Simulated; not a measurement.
**Lu_Sr-I_O in SrO (Fm-3m), charge −1**

How does the lattice of SrO (Fm-3m) respond to Lu_Sr-I_O at charge −1, and which states lie at the filling edge? The model is a cell of 54 host atoms with 1 Sr and 1 O taken out and 1 Lu and 1 I put in.

Method: plane-wave PAW DFT, r2SCAN; relaxation and single points of a defect supercell at fixed charge in a uniform background.

## 1. Starting point

The cell holds 54 atoms: 26 Sr, 26 O, 1 Lu and 1 I. Cell: a = 10.947 Å, b = 10.947 Å, c = 10.947 Å, α = 60.0°, β = 60.0°, γ = 60.0°. It derives from SrO (space group Fm-3m). Nearest the centre at fractional (0.417, 0.583, 0.583): Lu27 at 1.29 Å, I36 at 1.29 Å, O34 at 2.88 Å, O30 at 2.88 Å, Sr15 at 2.88 Å, Sr11 at 2.88 Å, O52 at 2.88 Å, O48 at 2.88 Å. The cell carries charge −1.

As a file:

```xyz
54
Lattice="0.0000 7.7404 7.7404 7.7404 0.0000 7.7404 7.7404 7.7404 0.0000" Properties=species:S:1:pos:R:3 pbc="T T T"
Sr    2.5801    2.5801    2.5801
O     0.0000    0.0000    0.0000
Sr    5.1603    5.1603    2.5801
O     2.5801    2.5801    0.0000
Sr    7.7404    7.7404    2.5801
O     5.1603    5.1603    0.0000
Sr    5.1603    2.5801    5.1603
O     2.5801    0.0000    2.5801
Sr    7.7404    5.1603    5.1603
O     5.1603    2.5801    2.5801
Sr   10.3205    7.7404    5.1603
O     7.7404    5.1603    2.5801
Sr    7.7404    2.5801    7.7404
O     5.1603    0.0000    5.1603
Sr   10.3205    5.1603    7.7404
O     7.7404    2.5801    5.1603
Sr   12.9007    7.7404    7.7404
O    10.3205    5.1603    5.1603
Sr    2.5801    5.1603    5.1603
O     0.0000    2.5801    2.5801
Sr    5.1603    7.7404    5.1603
O     2.5801    5.1603    2.5801
Sr    7.7404   10.3205    5.1603
O     5.1603    7.7404    2.5801
Sr    5.1603    5.1603    7.7404
O     2.5801    2.5801    5.1603
Lu    7.7404    7.7404    7.7404
O     5.1603    5.1603    5.1603
Sr   10.3205   10.3205    7.7404
O     7.7404    7.7404    5.1603
Sr    7.7404    5.1603   10.3205
O     5.1603    2.5801    7.7404
Sr   10.3205    7.7404   10.3205
O     7.7404    5.1603    7.7404
Sr   12.9007   10.3205   10.3205
I    10.3205    7.7404    7.7404
Sr    2.5801    7.7404    7.7404
O     0.0000    5.1603    5.1603
Sr    5.1603   10.3205    7.7404
O     2.5801    7.7404    5.1603
Sr    7.7404   12.9007    7.7404
O     5.1603   10.3205    5.1603
Sr    5.1603    7.7404   10.3205
O     2.5801    5.1603    7.7404
Sr    7.7404   10.3205   10.3205
O     5.1603    7.7404    7.7404
Sr   10.3205   12.9007   10.3205
O     7.7404   10.3205    7.7404
Sr    7.7404    7.7404   12.9007
O     5.1603    5.1603   10.3205
Sr   10.3205   10.3205   12.9007
O     7.7404    7.7404   10.3205
Sr   12.9007   12.9007   12.9007
O    10.3205   10.3205   10.3205
```

Screening for the image-charge correction: ε∞ = 3.86, ε0 = 21.43, computed on the host (DFPT, PBEsol, on the r2SCAN cell), and a cell off the functional's own equilibrium shifts the ionic part.

The cell's shortest repeat is 10.9 Å.

The run is spin-polarised, with the moment locked to 1 μB.

## 2. Relaxation, r2SCAN

Each atom starts 0.05 Å or so off its site in a random direction: a symmetric start keeps its symmetry, and would miss off-centre moves and Jahn–Teller distortions. Forces are taken at one point at (¼, ¼, ¼). The cell holds 1 electron more than the neutral one, with a uniform background that keeps it neutral on the whole. The electron count is odd, so at least one spin is unpaired; this run locks the moment at 1 μB.

File qm1_M1.relax/input.yaml:

```yaml
crystal:
  lattice:
    - [0.0, 2.58013597, 2.58013597]
    - [2.58013597, 0.0, 2.58013597]
    - [2.58013597, 2.58013597, 0.0]
  atoms:
    - { symbol: Sr, position: [0.5, 0.5, 0.5] }
    - { symbol: O, position: [0.0, 0.0, 0.0] }
  supercell: [3, 3, 3]
  defects:
    - { substitution: { at: 26, symbol: Lu } }
    - { substitution: { at: 35, symbol: I } }
total_charge: -1
basis:
  ecutwfc: 500
  xc_grid: 2
hamiltonian:
  xc: r2scan
  pseudopotentials: { kind: paw, paw: { folder: soft_1 } }
kpoints:
  mp_grid: { grid: [1, 1, 1], shift: [0.25, 0.25, 0.25] }
magnetization:
  spin_polarized: true
  initial_magnetization: 1
  spin_locking: { lock_magnetization: hard }
scf:
  occupations: { method: fixed }
  max_iter: 60
output:
  forces: true
  charged_corrections:
    epsilon: 3.86
    static_epsilon: 21.43
    defect_position: [0.416667, 0.583333, 0.583333]
relax:
  f_tol: 0.02
  max_steps: 80
  random_displacement: { amplitude: 0.05, seed: 6292 }
checkpoint:
  write: "../qm1_M1.relax.run"
  compress: false
  write_wavefunctions: true
  write_every: 100000
```

Command:

```
$ dft run input.yaml --threads 4 --pin off --max-ram 15073MiB --backend cpu --events-out ev --progress --plain --runs-dir out
```

Numbers of over 12 decimals in the logs are rounded to 6 here.

What it wrote:

```text
[... repeated set-up lines and file paths are left out, and long positions are rounded to six places ...]
Warning: This run holds its total moment fixed (magnetization.spin_locking.lock_magnetization: hard) and mixes its density by anderson or broyden (scf.mixing.algorithm, typed or taken by auto). [...]
Engine: dft, aarch64-unknown-linux-gnu
Pseudopotentials: kind: paw
Pseudopotential: Sr, paw, valence charge 10, recommended cutoff 500 eV (meta_gga), soft_1/Sr.paw
Pseudopotential: O, paw, valence charge 6, recommended cutoff 500 eV (meta_gga), soft_1/O.paw
Pseudopotential: Lu, paw, valence charge 25, recommended cutoff 500 eV (meta_gga), soft_1/Lu.paw
Pseudopotential: I, paw, valence charge 17, recommended cutoff 500 eV (meta_gga), soft_1/I.paw
Functional definition: r2SCAN
  parameter k0 = 0.174
  parameter k1 = 0.065
  parameter a1 = 4.9479
  exchange = r2scan_x(k0 = k0, k1 = k1, a1 = a1)
  correlation = r2scan_c
Crystal: 54 atoms, lattice volume = 927.516 Å³
Basis set: ecut = 500 eV, 23505 PW (Γ), exchange–correlation on 160×160×160 points (8 copies of the dense FFT grid, shifted against one another)
Bands: 284, of which v1, the nominal top of the filled ones, is band 230 counted from 1 (229 counted from 0)
Symmetry: 1 space group operations
k-points: 1
Non-local potential: Sr, projectors of the file, l = 0: 3, l = 1: 2, l = 2: 2
Non-local potential: O, projectors of the file, l = 0: 2, l = 1: 2, l = 2: 1
Non-local potential: Lu, projectors of the file, l = 0: 3, l = 1: 2, l = 2: 2, l = 3: 3
Non-local potential: I, projectors of the file, l = 0: 2, l = 1: 2, l = 2: 2, l = 3: 1
PAW form: soft (Blöchl's): semilocal exchange-correlation on the pseudo side does not see the compensation charge
PAW frozen core: Sr, regenerated for the run's functional (the file was generated under x = pbe(κ = 0.804, μ = 0.219515), c = pbe(β = 0.066725))
PAW frozen core: O, regenerated for the run's functional (the file was generated under x = pbe(κ = 0.804, μ = 0.219515), c = pbe(β = 0.066725))
PAW frozen core: Lu, regenerated for the run's functional (the file was generated under x = pbe(κ = 0.804, μ = 0.219515), c = pbe(β = 0.066725))
PAW frozen core: I, regenerated for the run's functional (the file was generated under x = pbe(κ = 0.804, μ = 0.219515), c = pbe(β = 0.066725))
PAW one-centre angular grid: Sr, 302 points (default); XC on 160 Gauss nodes
PAW one-centre angular grid: O, 302 points (default); XC on 160 Gauss nodes
PAW one-centre angular grid: Lu, 974 points (default); XC on 160 Gauss nodes
PAW one-centre angular grid: I, 590 points (default); XC on 160 Gauss nodes
Initial density: superposition of atomic densities (chi_scale 0.1, normalization cell, long waves kept (reshape's long-wave potential 0.07 eV rms))
Starting moments: Σ|m| = 1 μB on 54 of 54 sites
Initial wavefunctions: pseudopotential atomic-orbital guess
Functional: x = r2scan, c = r2scan; τ floored in thin density (d = 2e-4 eV/Å³)
SCF iter   1: F=—  HF=-129559.641525 eV  |F-HF|=—  |Δ(HF+E_count)|=         —  Δρ=4.22e-2 (↑4.22e-2 ↓4.14e-2)  dr2=5.40e1  dr2_τ=5.72e-1  dr2_m=2.91e-2  M=1.000 μB ∫|m|=1.031 μB  β_m=1.20  ethr=3.10e-3  ⟨swp⟩=7.0  Hψ=2323  notcnv=0  defer=97
preconditioner: auto → Resta (q_TF=auto, 2.426 Å⁻¹)  ε∞=3.5  [insulator: Δε(μ)=0.043 eV  Ē_g=15.331 eV  n_scr=228 (ndim 8)  ℏωp=24.0 eV  f_vac=0.000  ε∞_Penn≈3.5]
spin=Collinear: Resta preconditioning applied to the charge; magnetization (m = ρ↑ − ρ↓) channel mixes plain (no charge-response kernel on spin).
SCF iter   2: F=—  HF=-129554.499676 eV  |F-HF|=—  |Δ(HF+E_count)|=    5.14e0  Δρ=1.63e-2 (↑1.63e-2 ↓1.63e-2)  dr2=1.02e1  dr2_τ=2.10e-1  dr2_m=2.32e-3  M=1.000 μB ∫|m|=1.138 μB  β_m=1.20  ethr=3.10e-3  ⟨swp⟩=3.0  Hψ=1094  notcnv=0  defer=104  κ⁻¹=1.0e0(r=1)
SCF iter   3: F=—  HF=-129554.616624 eV  |F-HF|=—  |Δ(HF+E_count)|=   1.17e-1  Δρ=1.03e-2 (↑1.03e-2 ↓1.03e-2)  dr2=4.68e0  dr2_τ=3.39e-2  dr2_m=3.12e-4  M=1.000 μB ∫|m|=1.162 μB  β_m=1.20  ethr=2.22e-3  ⟨swp⟩=3.0  Hψ=785  notcnv=0  defer=104  κ⁻¹=3.0e-2(r=2)
SCF iter   4: F=—  HF=-129555.766646 eV  |F-HF|=—  |Δ(HF+E_count)|=    1.15e0  Δρ=3.96e-3 (↑3.96e-3 ↓3.95e-3)  dr2=6.63e-1  dr2_τ=6.23e-3  dr2_m=1.39e-3  M=1.000 μB ∫|m|=1.311 μB  β_m=1.20  ethr=1.02e-3  ⟨swp⟩=3.0  Hψ=1084  notcnv=0  defer=105  κ⁻¹=8.3e-3(r=3)
SCF iter   5: F=—  HF=-129555.933072 eV  |F-HF|=—  |Δ(HF+E_count)|=   1.66e-1  Δρ=2.28e-3 (↑2.26e-3 ↓2.28e-3)  dr2=1.60e-1  dr2_τ=1.90e-3  dr2_m=1.57e-3  M=1.000 μB ∫|m|=1.615 μB  β_m=1.20  ethr=1.44e-4  ⟨swp⟩=3.5  Hψ=1082  notcnv=0  defer=105  κ⁻¹=9.3e-4(r=4)
SCF iter   6: F=—  HF=-129555.978825 eV  |F-HF|=—  |Δ(HF+E_count)|=   4.58e-2  Δρ=1.10e-3 (↑1.10e-3 ↓1.08e-3)  dr2=4.33e-2  dr2_τ=4.04e-4  dr2_m=3.46e-4  M=1.000 μB ∫|m|=1.937 μB  β_m=1.20  ethr=3.49e-5  ⟨swp⟩=6.0  Hψ=1134  notcnv=0  defer=105  κ⁻¹=2.3e-4(r=5)
SCF iter   7: F=—  HF=-129555.981998 eV  |F-HF|=—  |Δ(HF+E_count)|=   3.17e-3  Δρ=4.51e-4 (↑4.51e-4 ↓4.50e-4)  dr2=7.47e-3  dr2_τ=8.87e-5  dr2_m=3.01e-4  M=1.000 μB ∫|m|=1.915 μB  β_m=1.20  ethr=9.43e-6  ⟨swp⟩=4.5  Hψ=888  notcnv=0  defer=105  κ⁻¹=2.1e-4(r=6)
SCF iter   8: F=—  HF=-129555.987710 eV  |F-HF|=—  |Δ(HF+E_count)|=   5.71e-3  Δρ=2.15e-4 (↑2.14e-4 ↓2.15e-4)  dr2=1.83e-3  dr2_τ=2.12e-5  dr2_m=1.74e-5  M=1.000 μB ∫|m|=1.849 μB  β_m=1.20  ethr=1.63e-6  ⟨swp⟩=4.0  Hψ=1265  notcnv=0  defer=105  κ⁻¹=3.1e-5(r=7)
SCF iter   9: F=—  HF=-129555.988241 eV  |F-HF|=—  |Δ(HF+E_count)|=   5.31e-4  Δρ=1.11e-4 (↑1.11e-4 ↓1.11e-4)  dr2=3.96e-4  dr2_τ=5.83e-6  dr2_m=3.69e-6  M=1.000 μB ∫|m|=1.838 μB  β_m=1.20  ethr=3.99e-7  ⟨swp⟩=3.5  Hψ=1030  notcnv=0  defer=105  κ⁻¹=6.9e-6(r=8)
SCF iter  10: F=—  HF=-129555.988444 eV  |F-HF|=—  |Δ(HF+E_count)|=   2.02e-4  Δρ=6.86e-5 (↑6.57e-5 ↓6.86e-5)  dr2=1.18e-4  dr2_τ=1.90e-6  dr2_m=1.14e-6  M=1.000 μB ∫|m|=1.839 μB  β_m=1.20  ethr=8.63e-8  ⟨swp⟩=3.0  Hψ=938  notcnv=0  defer=105  κ⁻¹=1.0e-5(r=8)
SCF iter  11: F=—  HF=-129555.988511 eV  |F-HF|=—  |Δ(HF+E_count)|=   6.76e-5  Δρ=3.89e-5 (↑3.89e-5 ↓3.82e-5)  dr2=4.31e-5  dr2_τ=4.33e-7  dr2_m=7.17e-7  M=1.000 μB ∫|m|=1.842 μB  β_m=1.20  ethr=2.57e-8  ⟨swp⟩=3.0  Hψ=1113  notcnv=0  defer=105  κ⁻¹=3.8e-6(r=8)
SCF iter  12: F=—  HF=-129555.988527 eV  |F-HF|=—  |Δ(HF+E_count)|=   1.60e-5  Δρ=1.82e-5 (↑1.66e-5 ↓1.82e-5)  dr2=1.03e-5  dr2_τ=6.87e-8  dr2_m=2.50e-7  M=1.000 μB ∫|m|=1.843 μB  β_m=1.20  ethr=9.38e-9  ⟨swp⟩=3.5  Hψ=1115  notcnv=0  defer=105  κ⁻¹=6.8e-6(r=8)
[...]
relax step   4: F+E_penalty+E_count = -129561.79047001 eV  Δ(F+E_penalty+E_count) = -2.211e-1 eV  max|allowed force component| = 1.659e0 eV/Å  Δτ_max = 0.1961 Å  (9 SCF iters, dr2 threshold 1.00e-4 eV, accepted)
relax step   5: F+E_penalty+E_count = -129561.88205632 eV  Δ(F+E_penalty+E_count) = -9.159e-2 eV  max|allowed force component| = 7.141e-1 eV/Å  Δτ_max = 0.0967 Å  (7 SCF iters, dr2 threshold 1.00e-4 eV, accepted)
relax step   6: F+E_penalty+E_count = -129561.93126684 eV  Δ(F+E_penalty+E_count) = -4.921e-2 eV  max|allowed force component| = 2.007e-1 eV/Å  Δτ_max = 0.0335 Å  (6 SCF iters, dr2 threshold 9.45e-5 eV, accepted)
relax step   7: F+E_penalty+E_count = -129561.93633111 eV  Δ(F+E_penalty+E_count) = -5.064e-3 eV  max|allowed force component| = 1.073e-1 eV/Å  Δτ_max = 0.0141 Å  (7 SCF iters, dr2 threshold 3.18e-6 eV, accepted)
relax step   8: F+E_penalty+E_count = -129561.93725985 eV  Δ(F+E_penalty+E_count) = -9.287e-4 eV  max|allowed force component| = 1.472e-2 eV/Å  Δτ_max = 0.0035 Å  (6 SCF iters, dr2 threshold 9.09e-7 eV, accepted)
iter 1 solved again at ethr=3.64e-11 eV; its pass at ethr=3.10e-3 eV (dr2=1.67e-7 eV) is discarded
SCF iter   1: F=—  HF=-129561.937260 eV  |F-HF|=—  |Δ(HF+E_count)|=         —  Δρ=2.26e-6 (↑2.24e-6 ↓2.26e-6)  dr2=1.67e-7  dr2_τ=2.54e-9  dr2_m=1.58e-9  M=1.000 μB ∫|m|=1.148 μB  β_m=1.20  ethr=3.64e-11  ⟨swp⟩=2.0  Hψ=1416  notcnv=0  defer=105
SCF iter   2: F=-129561.937260 eV  HF=-129561.937260 eV  |F-HF|=2.03e-8  |Δ(HF+E_count)|=   1.09e-8  Δρ=1.63e-6 (↑1.63e-6 ↓1.62e-6)  dr2=9.58e-8  dr2_τ=1.21e-9  dr2_m=9.43e-11  M=1.000 μB ∫|m|=1.148 μB  ethr=2.18e-11  ⟨swp⟩=2.0  Hψ=1906  notcnv=0
SCF 9 converged in 2 iterations: F = -129561.937260 eV  dr2 = 9.58e-8
relax step   9: F+E_penalty+E_count = -129561.93725986 eV  Δ(F+E_penalty+E_count) = -1.909e-8 eV  max|allowed force component| = 1.470e-2 eV/Å  Δτ_max = 0.0000 Å  (2 SCF iters, accepted)
NSCF: frozen V_eff on 1 k-points
the band table was solved once a step of the walk had ended and its energy, with any forces and stress, was formed, with the checks that follow a solve (2962 applications of the Hamiltonian). They found nothing against the state; [...]
iter 1 solved again at ethr=2.09e-11 eV; its pass at ethr=3.10e-3 eV (dr2=9.57e-8 eV) is discarded
SCF iter   1: F=—  HF=-129561.937260 eV  |F-HF|=—  |Δ(HF+E_count)|=         —  Δρ=1.63e-6 (↑1.63e-6 ↓1.62e-6)  dr2=9.57e-8  dr2_τ=1.21e-9  dr2_m=9.48e-11  M=1.000 μB ∫|m|=1.148 μB  β_m=1.20  ethr=2.09e-11  ⟨swp⟩=2.0  Hψ=1616  notcnv=0
SCF iter   2: F=-129561.937260 eV  HF=-129561.937260 eV  |F-HF|=1.58e-8  |Δ(HF+E_count)|=   1.28e-8  Δρ=1.24e-6 (↑1.24e-6 ↓1.24e-6)  dr2=5.82e-8  dr2_τ=6.91e-10  dr2_m=8.39e-12  M=1.000 μB ∫|m|=1.148 μB  ethr=2.08e-11  ⟨swp⟩=3.5  Hψ=1431  notcnv=0
SCF 10 converged in 2 iterations: F = -129561.937260 eV  dr2 = 5.82e-8
NSCF: frozen V_eff on 1 k-points
the band table was solved once a step of the walk had ended and its energy, with any forces and stress, was formed, with the checks that follow a solve (2005 applications of the Hamiltonian). They found nothing against the state; [...]
SCF converged after 2 iterations
Stability not checked: this state was not tested for a lower state beside it, because the mixer in use, unlike msr1, does not test its closes by its own steps (another_mixer; see scf.mixing.algorithm and scf.lower_state_search)
Magnetization: 1.0000 μB (230.0000 up, 229.0000 down)
Absolute magnetization: 1.1436 μB (∫|ρ↑−ρ↓|, with the PAW one-centre terms)
Spin contamination: 0.0006 ħ² per cell (⟨S²⟩ above its minimum at these occupations)
Per-site moments (μB) at R_I (Å): [(0.00904011, 1.052709), (-0.00206521, 0.980231), (0.00745581, 1.064258), [... 51 left out ...]
Free energy (F): -129561.937260 eV
Harris-Foulkes:  -129561.937260 eV  (|F-HF|=1.58e-8)
Internal energy: -129561.937260 eV  (E = F + TS)
E sigma→0 (E₀):  -129561.937260 eV
Fermi energy:    12.046943 (↑ 12.030673, ↓ 12.046943) eV
--- Per-component energies (eV) ---
  E_band       = -2089.571644
  E_kinetic    = 11168.174336
  E_local      = -34112.593745  (includes V_loc(G=0)·N_el)
  E_nonlocal   = 8177.476674
  E_hartree    = 11094.955500
  E_xc         = -6514.261591
  E_vxc        = -7598.853972  (∫ρ·V_xc dr)
  E_paw        = -87019.731170  (= ΣΔE_a)
  E_vpaw       = -2347.170506  (= ΣTr[D̂ρ^β])
  E_aug_tail   = 0.006234  (compensation charges beyond the density's cutoff)
  E_vtau       = 433.481080  (kinetic-family band-sum trace: ∫τ·v_τ [+ j·A + Jᵃ·Aᵃ] dr)
  E_ewald      = -32352.082282
  E_core_change = -3.881215  (= ΣΔE_core)
  E_smearing   = -0.000000  (= −TS)
  E_closure    = -0.000000  (closes the sum)
  E_deformation_potential = -19.025770  (in the stress; not in F)
  Σ components = -129561.937260   (vs F -129561.937260, Δ=0.00e0)
--- Forces (eV/Å), atoms counted from 1 ---
  atom   1  Sr    -0.00149185     0.00108692     0.00222756
  atom   2  O     -0.00570597    -0.00035988    -0.00068056
  [... 8 atoms left out ...]
  atom  11  Sr     0.00181869    -0.00023140    -0.00034411
  [... 3 atoms left out ...]
  atom  15  Sr    -0.00024352     0.00399903    -0.00220825
  [... 11 atoms left out ...]
  atom  27  Lu     0.01170762     0.00628310    -0.00356936
  [... 1 atom left out ...]
  atom  29  Sr     0.00561846    -0.00184488     0.00314732
  atom  30  O      0.00344702     0.00045760     0.00780381
  [... 2 atoms left out ...]
  atom  33  Sr     0.00660456    -0.00029212     0.00106524
  atom  34  O     -0.00007107    -0.00695092    -0.00181939
  [... 1 atom left out ...]
  atom  36  I      0.00155051     0.00022110     0.00013533
  [... 11 atoms left out ...]
  atom  48  O     -0.00043271    -0.00286217     0.00031889
  [... 3 atoms left out ...]
  atom  52  O     -0.00120569    -0.00038564    -0.00416198
  [... 2 atoms left out ...]
  max |Σ_I F_I| component: 9.28e-4 eV/Å
--- Charged-cell corrections in eV (Makov–Payne, q = -1.000 e, ε = 21.430) ---
  F (periodic)     = -129561.937260  (uncorrected; the corrections below are reported, never added to it)
  E_corr1          = +0.099502  (monopole, q²α_M/2εL)
  F Makov-Payne    = -129561.837758  (F + E_corr1; no measured alignment; for a localised charge, not one spread in a band: unchecked)
  no potential alignment in this run, which stands beside a crystal: run the host's input off dft write-host-input, and read the two finished runs by dft place-levels (neither reads a slab, a wire or a sheet, whose cell leaves a vacuum)
--- Band table (eV) ---
  k-point 0 ↑: bands = ["-46.9285", "-37.3149", "-37.3012", "-37.2881", [... 276 left out ...] "15.9218", "16.0058", "16.1057", "16.1988"]
  k-point 0 ↓: bands = ["-46.9189", "-37.3149", "-37.3020", "-37.2880", [... 276 left out ...] "15.9517", "16.0423", "16.1408", "16.2358"]
--- Relaxed structure (9 steps of the walk, 9 accepted, 0 SCFs on fresh bases) ---
  F+E_penalty+E_count = -129561.93725986 eV   max|allowed force component| = 1.470e-2 eV/Å
  atoms:
    - { symbol: Sr, position: [0.169955, 0.165491, 0.165669] }
    - { symbol: O, position: [-0.005651, 0.005580, 0.005799] }
    [... 8 atoms left out ...]
    - { symbol: Sr, position: [0.146320, 0.479725, 0.855436] }
    [... 3 atoms left out ...]
    - { symbol: Sr, position: [0.146302, 0.855355, 0.479904] }
    [... 11 atoms left out ...]
    - { symbol: Lu, position: [0.520757, 0.479978, 0.479880] }
    [... 1 atom left out ...]
    - { symbol: Sr, position: [0.518970, 0.478518, 0.855579] }
    - { symbol: O, position: [0.352792, 0.346371, 0.645377] }
    [... 2 atoms left out ...]
    - { symbol: Sr, position: [0.518997, 0.855311, 0.478803] }
    - { symbol: O, position: [0.353167, 0.644904, 0.346880] }
    [... 1 atom left out ...]
    - { symbol: I, position: [0.337589, 0.662735, 0.662938] }
    [... 11 atoms left out ...]
    - { symbol: O, position: [0.655389, 0.345816, 0.646058] }
    [... 3 atoms left out ...]
    - { symbol: O, position: [0.655464, 0.645859, 0.345947] }
    [... 2 atoms left out ...]
```

The job ended after 6.7 min (4 threads of Arm Neoverse V2, shared host; peak memory 4.1 GiB).

Relaxation path:

| step | energy less that of the first step (eV) | largest force component (eV/Å) |
| --- | --- | --- |
| 1 | 0.0000 | 7.2143 |
| 2 | -4.1149 | 2.2139 |
| 3 | -5.5808 | 1.1391 |
| 4 | -5.8019 | 1.6585 |
| 5 | -5.8935 | 0.7141 |
| 6 | -5.9427 | 0.2007 |
| 7 | -5.9478 | 0.1073 |
| 8 | -5.9487 | 0.0147 |
| 9 | -5.9487 | 0.0147 |

The atoms that moved most (Å, from the sites as typed, ahead of the random displacement, the mean shift of all atoms taken out):

| atom | dx | dy | dz | length |
| --- | --- | --- | --- | --- |
| Sr15 | 0.019 | -0.316 | 0.011 | 0.317 |
| Sr29 | 0.010 | 0.316 | -0.021 | 0.317 |
| Sr11 | 0.019 | 0.011 | -0.316 | 0.317 |
| Sr33 | 0.010 | -0.020 | 0.316 | 0.316 |
| Lu27 | -0.306 | 0.002 | 0.004 | 0.306 |
| Sr17 | 0.296 | -0.004 | -0.005 | 0.296 |
| O34 | -0.059 | 0.255 | -0.016 | 0.263 |
| O30 | -0.059 | -0.017 | 0.250 | 0.258 |

The largest force component ends at 0.0147 eV/Å, within the tolerance of 0.02 eV/Å. The energy fell by 5.95 eV, counted from the randomly displaced start.

Neighbours of the ideal centre at the end:

| atom | distance (Å) |
| --- | --- |
| I36 | 1.231 |
| Lu27 | 1.601 |
| O34 | 2.688 |
| O30 | 2.694 |
| O52 | 2.697 |
| O48 | 2.697 |
| Sr15 | 3.174 |
| Sr33 | 3.174 |
| Sr11 | 3.175 |
| Sr29 | 3.176 |

(Part 1 of 2 ends here.)

[Logs are printed without paths, hosts, clocks, repeated set-up lines and the standing remarks that a program may print on its own settings, such as how far it seeks lower states.]

[Hosts, paths, dates, database ids (printed as entryN), source tags and the programs' standing remarks are cut or masked in the printed files.]

[A defect's name tells the site on which it was built; relaxed atoms can leave that site.]

[For some hosts the program warned that the k-mesh of the response run may be too coarse for force constants and the static dielectric constant; such warnings are not shown here.]
